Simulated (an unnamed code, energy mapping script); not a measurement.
# Spin model of MnHO2 monolayer from collinear orders, part 2 of 2

Wanted: the magnetic order of MnHO2 monolayer, its couplings and an estimate of its ordering temperature, by r²SCAN.

r²SCAN; plane waves, collinear spin, no spin–orbit coupling.

So far. Step 4 (Parallel start in cell B (8 atoms)): The run ends ferromagnetic. For each magnetic atom its energy differs from the parallel run of the first cell by 0.02 meV, an error that one common reference would have brought in. Step 5 (Compensated +− start in cell B (8 atoms)): The run ends antiferromagnetic, 23.10 meV a magnetic atom below the parallel order of its cell.

In doubt: warnings of the run leave room for a lower electronic state (steps 6, 8, 10), so energies may not be the lowest and differences between runs may mislead.

## (6) Parallel start in cell C (12 atoms)

A new cell needs its own zero of energy.

File input.yaml:

```yaml
crystal:
  lattice:
    - [3.17684992, 5.8e-08, 0.0]
    - [-3.93847176, 7.717515123, 0.0]
    - [0.0, 0.0, 18.054585]
  atoms:
    - { symbol: Mn, position: [0.053683, 0.008947, 0.531876], spin: 4.5 }
    - { symbol: Mn, position: [0.053683, 0.342280333, 0.531876], spin: 4.5 }
    - { symbol: Mn, position: [0.053683, 0.675613667, 0.531876], spin: 4.5 }
    - { symbol: O, position: [0.779624, 0.129937167, 0.472568] }
    - { symbol: O, position: [0.779624, 0.4632705, 0.472568] }
    - { symbol: O, position: [0.779624, 0.796603833, 0.472568] }
    - { symbol: O, position: [0.336483, 0.222747, 0.584593] }
    - { symbol: O, position: [0.336483, 0.556080333, 0.584593] }
    - { symbol: O, position: [0.336483, 0.889413667, 0.584593] }
    - { symbol: H, position: [0.806098, 0.1343495, 0.415407] }
    - { symbol: H, position: [0.806098, 0.467682833, 0.415407] }
    - { symbol: H, position: [0.806098, 0.801016167, 0.415407] }
magnetization:
  spin_polarized: true
kpoints:
  mp_grid: { grid: [9, 4, 1] }
hamiltonian:
  xc: r2scan
scf:
  occupations: { method: fermi_dirac, width: 0.05 }
output:
  eigenvalues: true
```

Run with:

```console
$ dft run input.yaml --threads 4 --pin off --max-ram 8192MiB --backend cpu --events-out ev --progress --plain --runs-dir out
```

Numbers of over 12 decimals in the logs are rounded to 6 here.

Output:

```text
[...]
Crystal: 12 atoms, lattice volume = 442.651 Å³
Basis set: ecut = 500 eV, 11235 PW (Γ), exchange–correlation on 96×256×540 points (64 copies of the dense FFT grid, shifted against one another)
Bands: 61, of which v1, the nominal top of the filled ones, is band 42 counted from 1 (41 counted from 0)
Symmetry: 3 space group operations
[...]
k-point 0 ↑: bands = [... 38 lower, -3.7195, -3.7195, -3.5056, -3.5056, -2.8774, -2.8774, -2.5657, -1.4065, ... 15 higher]
  k-point 1 ↑: bands = [... 38 lower, -3.8091, -3.7529, -3.7441, -3.3865, -2.9680, -2.5966, -2.5026, -1.3993, ... 15 higher]
  k-point 2 ↑: bands = [... 38 lower, -3.8588, -3.8588, -3.4858, -3.4858, -2.9598, -2.4515, -2.4515, -1.3882, ... 15 higher]
  k-point 18 ↓: bands = [... 38 lower, 1.0056, 1.3438, 1.4465, 1.5308, 1.6208, 1.6887, 1.6985, 1.9613, ... 15 higher]
[key lines of the parts left out:]
SCF converged after 14 iterations
Magnetization: 11.9999 μB (48.0000 up, 36.0000 down)
Free energy (F): -15172.683701 eV
Fermi energy:    -0.681387 eV
```

Wall time 94 s (4 threads of Arm Neoverse V1, shared host); peak memory 2.2 GiB.

The run ends ferromagnetic. For each magnetic atom its energy differs from the parallel run of the first cell by 0.02 meV, an error that one common reference would have brought in.

## (7) Order 6: uncompensated ++−, cell C of 12 atoms

This order reverses 1.33 of the 2 neighbours at 2.89 Å, 1.33 of the 4 neighbours at 3.18 Å and 2.67 of the 4 neighbours at 5.17 Å, counted for an average magnetic atom.

input.yaml, as its differences from that of step 6:

```diff
@@ -8,3 +8,3 @@
     - { symbol: Mn, position: [0.053683, 0.342280333, 0.531876], spin: 4.5 }
-    - { symbol: Mn, position: [0.053683, 0.675613667, 0.531876], spin: 4.5 }
+    - { symbol: Mn, position: [0.053683, 0.675613667, 0.531876], spin: -4.5 }
     - { symbol: O, position: [0.779624, 0.129937167, 0.472568] }
```

Output:

```text
[...]
Crystal: 12 atoms, lattice volume = 442.651 Å³
Basis set: ecut = 500 eV, 11235 PW (Γ), exchange–correlation on 96×256×540 points (64 copies of the dense FFT grid, shifted against one another)
Bands: 61, of which v1, the nominal top of the filled ones, is band 42 counted from 1 (41 counted from 0)
Symmetry: 1 space group operations
[...]
k-point 0 ↑: bands = [... 38 lower, -3.2720, -2.9802, -2.7923, -2.5692, -1.4311, -1.0758, -0.5028, -0.0534, ... 15 higher]
  k-point 1 ↑: bands = [... 38 lower, -3.2434, -3.0109, -2.8252, -2.4668, -1.4050, -1.0700, -0.3591, -0.0269, ... 15 higher]
  k-point 2 ↑: bands = [... 38 lower, -3.2021, -3.0662, -2.8222, -2.3927, -1.3823, -1.0580, -0.1207, -0.0197, ... 15 higher]
  k-point 18 ↓: bands = [... 38 lower, -2.6782, -1.7285, 0.1775, 1.0214, 1.1598, 1.4458, 1.5383, 1.6705, ... 15 higher]
[key lines of the parts left out:]
SCF converged after 14 iterations
Magnetization: 3.9999 μB (44.0000 up, 40.0000 down)
Free energy (F): -15172.751904 eV
Fermi energy:    -0.752598 eV
```

Elapsed: 95 s, on 4 threads; peak memory 2.3 GiB; 6.2 min of CPU time.

The run ends ferrimagnetic, 22.93 meV a magnetic atom below the parallel order of its cell.

## (8) Run 7 (parallel; cell D, 12 atoms)

The parallel order again, as the reference for this cell.

This run holds the same structure in another cell (a 3.177 → 9.531 Å, b 8.664 → 2.888 Å).

File input.yaml:

```yaml
crystal:
  lattice:
    - [9.53054976, 1.74e-07, 0.0]
    - [-1.31282392, 2.572505041, 0.0]
    - [0.0, 0.0, 18.054585]
  atoms:
    - { symbol: Mn, position: [0.017894333, 0.026841, 0.531876], spin: 4.5 }
    - { symbol: Mn, position: [0.351227667, 0.026841, 0.531876], spin: 4.5 }
    - { symbol: Mn, position: [0.684561, 0.026841, 0.531876], spin: 4.5 }
    - { symbol: O, position: [0.259874667, 0.3898115, 0.472568] }
    - { symbol: O, position: [0.593208, 0.3898115, 0.472568] }
    - { symbol: O, position: [0.926541333, 0.3898115, 0.472568] }
    - { symbol: O, position: [0.112161, 0.668241, 0.584593] }
    - { symbol: O, position: [0.445494333, 0.668241, 0.584593] }
    - { symbol: O, position: [0.778827667, 0.668241, 0.584593] }
    - { symbol: H, position: [0.268699333, 0.4030485, 0.415407] }
    - { symbol: H, position: [0.602032667, 0.4030485, 0.415407] }
    - { symbol: H, position: [0.935366, 0.4030485, 0.415407] }
magnetization:
  spin_polarized: true
kpoints:
  mp_grid: { grid: [4, 12, 1] }
hamiltonian:
  xc: r2scan
scf:
  occupations: { method: fermi_dirac, width: 0.05 }
output:
  eigenvalues: true
```

Output:

```text
[...]
Crystal: 12 atoms, lattice volume = 442.651 Å³
Basis set: ecut = 500 eV, 11291 PW (Γ), exchange–correlation on 288×96×540 points (64 copies of the dense FFT grid, shifted against one another)
Bands: 61, of which v1, the nominal top of the filled ones, is band 42 counted from 1 (41 counted from 0)
Symmetry: 6 space group operations
[...]
k-point 0 ↑: bands = [... 38 lower, -3.7309, -3.7309, -3.3810, -3.3810, -2.9554, -2.9554, -2.5642, -1.8006, ... 15 higher]
  k-point 1 ↑: bands = [... 38 lower, -3.7515, -3.7485, -3.3320, -3.2947, -3.0623, -2.7407, -2.5011, -1.7921, ... 15 higher]
  k-point 2 ↑: bands = [... 38 lower, -3.7643, -3.4844, -3.4253, -3.2749, -2.9531, -2.6031, -2.4500, -1.7712, ... 15 higher]
  k-point 16 ↓: bands = [... 38 lower, 0.9411, 1.0544, 1.3075, 1.3075, 1.5547, 1.6610, 1.6610, 1.7251, ... 15 higher]
[key lines of the parts left out:]
SCF converged after 14 iterations
Magnetization: 12.0000 μB (48.0000 up, 36.0000 down)
Free energy (F): -15172.683607 eV
Fermi energy:    -0.679501 eV
```

Elapsed: 77 s, on 4 threads; peak memory 2.2 GiB.

The run ends ferromagnetic. For each magnetic atom its energy differs from the parallel run of the first cell by 0.06 meV, an error that one common reference would have brought in.

## (9) Order 8: uncompensated ++−, cell D of 12 atoms

This order reverses 0 of the 2 neighbours at 2.89 Å, 2.67 of the 4 neighbours at 3.18 Å and 2.67 of the 4 neighbours at 5.17 Å, counted for an average magnetic atom.

input.yaml, as its differences from that of step 8:

```diff
@@ -8,3 +8,3 @@
     - { symbol: Mn, position: [0.351227667, 0.026841, 0.531876], spin: 4.5 }
-    - { symbol: Mn, position: [0.684561, 0.026841, 0.531876], spin: 4.5 }
+    - { symbol: Mn, position: [0.684561, 0.026841, 0.531876], spin: -4.5 }
     - { symbol: O, position: [0.259874667, 0.3898115, 0.472568] }
```

Output:

```text
[...]
Crystal: 12 atoms, lattice volume = 442.651 Å³
Basis set: ecut = 500 eV, 11291 PW (Γ), exchange–correlation on 288×96×540 points (64 copies of the dense FFT grid, shifted against one another)
Bands: 61, of which v1, the nominal top of the filled ones, is band 42 counted from 1 (41 counted from 0)
Symmetry: 2 space group operations
[...]
k-point 0 ↑: bands = [... 38 lower, -3.5936, -3.1623, -2.8039, -2.4084, -1.8066, -1.1170, -0.4741, 0.8729, ... 15 higher]
  k-point 1 ↑: bands = [... 38 lower, -3.5219, -3.0820, -2.7744, -2.3683, -1.7805, -1.1622, -0.3326, 0.6439, ... 15 higher]
  k-point 2 ↑: bands = [... 38 lower, -3.3053, -3.0404, -2.7043, -2.3321, -1.7353, -1.2762, -0.0458, 0.2791, ... 15 higher]
  k-point 16 ↓: bands = [... 38 lower, -2.4107, -1.6501, -0.0489, 0.9003, 1.0682, 1.1234, 1.3413, 1.6315, ... 15 higher]
[key lines of the parts left out:]
SCF converged after 14 iterations
Magnetization: 4.0000 μB (44.0000 up, 40.0000 down)
Free energy (F): -15172.725318 eV
Fermi energy:    -0.774334 eV
```

Wall time 77 s (4 threads); peak memory 2.3 GiB.

The run ends ferrimagnetic, 14.12 meV a magnetic atom below the parallel order of its cell.

## (10) Parallel start in cell E (12 atoms)

A new cell needs its own zero of energy.

This run holds the same structure in another cell (a 9.531 → 5.174 Å, b 2.888 → 8.664 Å, γ 117.0 → 33.2°).

File input.yaml:

```yaml
crystal:
  lattice:
    - [0.55120208, 5.14501014, 0.0]
    - [-3.93847176, 7.717515123, 0.0]
    - [0.0, 0.0, 18.054585]
  atoms:
    - { symbol: Mn, position: [0.053683, 0.973158333, 0.531876], spin: 4.5 }
    - { symbol: Mn, position: [0.053683, 0.306491667, 0.531876], spin: 4.5 }
    - { symbol: Mn, position: [0.053683, 0.639825, 0.531876], spin: 4.5 }
    - { symbol: O, position: [0.779624, 0.610187833, 0.472568] }
    - { symbol: O, position: [0.779624, 0.943521167, 0.472568] }
    - { symbol: O, position: [0.779624, 0.2768545, 0.472568] }
    - { symbol: O, position: [0.336483, 0.998425, 0.584593] }
    - { symbol: O, position: [0.336483, 0.331758333, 0.584593] }
    - { symbol: O, position: [0.336483, 0.665091667, 0.584593] }
    - { symbol: H, position: [0.806098, 0.596950833, 0.415407] }
    - { symbol: H, position: [0.806098, 0.930284167, 0.415407] }
    - { symbol: H, position: [0.806098, 0.2636175, 0.415407] }
magnetization:
  spin_polarized: true
kpoints:
  mp_grid: { grid: [9, 9, 1] }
hamiltonian:
  xc: r2scan
scf:
  occupations: { method: fermi_dirac, width: 0.05 }
output:
  eigenvalues: true
```

Output:

```text
[...]
Crystal: 12 atoms, lattice volume = 442.651 Å³
Basis set: ecut = 500 eV, 11249 PW (Γ), exchange–correlation on 160×256×540 points (64 copies of the dense FFT grid, shifted against one another)
Bands: 61, of which v1, the nominal top of the filled ones, is band 42 counted from 1 (41 counted from 0)
Symmetry: 6 space group operations
[...]
k-point 0 ↑: bands = [... 38 lower, -4.0964, -3.9144, -3.6624, -3.6624, -2.9082, -2.9082, -2.5644, -1.6909, ... 15 higher]
  k-point 1 ↑: bands = [... 38 lower, -3.9849, -3.8407, -3.7596, -3.5731, -2.9251, -2.8690, -2.5257, -1.7087, ... 15 higher]
  k-point 2 ↑: bands = [... 38 lower, -3.8532, -3.8478, -3.6452, -3.4795, -2.8986, -2.8576, -2.4570, -1.7157, ... 15 higher]
  k-point 24 ↓: bands = [... 38 lower, 0.8602, 1.0060, 1.1471, 1.4949, 1.6075, 1.6081, 1.6728, 1.7324, ... 15 higher]
[key lines of the parts left out:]
SCF converged after 14 iterations
Magnetization: 12.0000 μB (48.0000 up, 36.0000 down)
Free energy (F): -15172.683601 eV
Fermi energy:    -0.679783 eV
```

Run time: 2 min. Hardware: 4 threads; peak memory 2.8 GiB.

The run ends ferromagnetic. For each magnetic atom its energy differs from the parallel run of the first cell by 0.06 meV, an error that one common reference would have brought in.

## (11) Run 10 (uncompensated ++−; cell E, 12 atoms)

This order reverses 1.33 of the 2 neighbours at 2.89 Å, 2.67 of the 4 neighbours at 3.18 Å and 0 of the 4 neighbours at 5.17 Å, counted for an average magnetic atom.

input.yaml, as its differences from that of step 10:

```diff
@@ -8,3 +8,3 @@
     - { symbol: Mn, position: [0.053683, 0.306491667, 0.531876], spin: 4.5 }
-    - { symbol: Mn, position: [0.053683, 0.639825, 0.531876], spin: 4.5 }
+    - { symbol: Mn, position: [0.053683, 0.639825, 0.531876], spin: -4.5 }
     - { symbol: O, position: [0.779624, 0.610187833, 0.472568] }
```

Output:

```text
[...]
Crystal: 12 atoms, lattice volume = 442.651 Å³
Basis set: ecut = 500 eV, 11249 PW (Γ), exchange–correlation on 160×256×540 points (64 copies of the dense FFT grid, shifted against one another)
Bands: 61, of which v1, the nominal top of the filled ones, is band 42 counted from 1 (41 counted from 0)
Symmetry: 2 space group operations
[...]
k-point 0 ↑: bands = [... 38 lower, -3.5770, -3.0605, -2.8340, -2.5636, -1.7327, -1.2188, -0.4937, -0.0431, ... 15 higher]
  k-point 1 ↑: bands = [... 38 lower, -3.4846, -3.0478, -2.8160, -2.5434, -1.7137, -1.2469, -0.4160, -0.0380, ... 15 higher]
  k-point 2 ↑: bands = [... 38 lower, -3.3176, -3.0119, -2.7892, -2.4938, -1.6675, -1.3328, -0.2038, -0.0108, ... 15 higher]
  k-point 24 ↓: bands = [... 38 lower, -2.5486, -1.6074, 0.1344, 0.7495, 1.0880, 1.1904, 1.3541, 1.4111, ... 15 higher]
[key lines of the parts left out:]
SCF converged after 14 iterations
Magnetization: 4.0000 μB (44.0000 up, 40.0000 down)
Free energy (F): -15172.771660 eV
Fermi energy:    -0.818558 eV
```

Elapsed: 1.9 min, on 4 threads; peak memory 2.8 GiB.

The run ends ferrimagnetic, 29.58 meV a magnetic atom below the parallel order of its cell.

## (12) Mapping onto a Heisenberg model

Each energy difference is a sum of couplings weighted by the pairs that the order reverses. A few near shells are fitted to the differences by least squares. Energies are those extrapolated to zero occupation width, not the free energies F.

The orders that converged (zero: parallel moments in the same cell):

```
                      order  atoms  energy (meV a magnetic atom)  moments (μB)  moments kept as typed  opposed neighbours at 2.89, 3.18, 5.17 Å
         parallel in cell A      8                          0.00          3.27                    yes                                   0, 0, 0
   compensated +− in cell A      8                        -35.41          3.20                    yes                                   2, 2, 2
         parallel in cell B      8                          0.00          3.27                    yes                                   0, 0, 0
   compensated +− in cell B      8                        -23.10          3.22                    yes                                   0, 4, 4
         parallel in cell C     12                          0.00          3.27                    yes                                   0, 0, 0
uncompensated ++− in cell C     12                        -22.93  3.20 to 3.24                    yes                          1.33, 1.33, 2.67
         parallel in cell D     12                          0.00          3.27                    yes                                   0, 0, 0
uncompensated ++− in cell D     12                        -14.12  3.22 to 3.25                    yes                             0, 2.67, 2.67
         parallel in cell E     12                          0.00          3.27                    yes                                   0, 0, 0
uncompensated ++− in cell E     12                        -29.58  3.18 to 3.23                    yes                             1.33, 2.67, 0
```

Fitted to E = −Σ J e·e over ordered pairs of unit vectors (J > 0 favours parallel moments):

```
 pair  distance (Å)  neighbours  J (meV)
Mn–Mn          2.89           2    -6.05
Mn–Mn          3.18           4    -2.60
Mn–Mn          5.17           4   -0.241
Mn–Mn          5.66           2    0.232
```

These orders cannot tell some unfitted shells from fitted ones: the value at 2.89 Å holds J(2.89) + 2 J(8.61), the value at 3.18 Å holds J(3.18) + J(7.76) + J(8.09), the value at 5.17 Å holds J(5.17) − J(8.09) + J(8.61) and the value at 5.66 Å holds J(5.66) + 2 J(8.09) − 2 J(8.61); other unfitted shells add to the values wholly or in part.

Adding the shell at 5.78 Å gives -6.4, -2.6, -0.29, 0.48 and 0.55 meV, an exact solve that tests nothing.

Limits of this fit: open shells started apart.

## (13) Outcome

```json
{"lowest order tried": "compensated +− in cell A", "largest fitted value (a combination of shells), Mn–Mn at 2.89 Å": "-6.05 meV"}
```

Of the orders tried, MnHO2 monolayer prefers the order “compensated +− in cell A” under r²SCAN, with 2 of 2 neighbours at 2.89 Å, 2 of 4 neighbours at 3.18 Å and 2 of 4 neighbours at 5.17 Å opposed. The largest fitted value is -6.0 meV, at 2.89 Å. It is a combination of shells that these orders cannot split, so neither its size nor its sign can be laid on that pair alone. The orders also reverse pairs at 5.78 and 6.35 Å, which are not fitted, so the fitted values hold their part too. With 5 differences for 4 couplings the fit misses by 0.79 meV at most, a small part of the spread. In the fitted orders moments change by up to 2.7 % against the parallel run of the same cell, so their size stays put. The fit is in doubt: open shells started apart. The couplings are then rough, the small ones most of all.

[Logs and program files are shortened in this print: banners, set-up blocks, solver, clock and traceback lines can be left out without a mark of their own.]

[Logs are printed without paths, hosts, clocks, repeated set-up lines and the standing remarks that a program may print on its own settings, such as how far it seeks lower states.]

[Hosts, paths, dates, database ids (printed as entryN), source tags and the programs' standing remarks are cut or masked in the printed files.]

[Where a cell is said to come from a database of computed structures, the database is the Materials Project.]
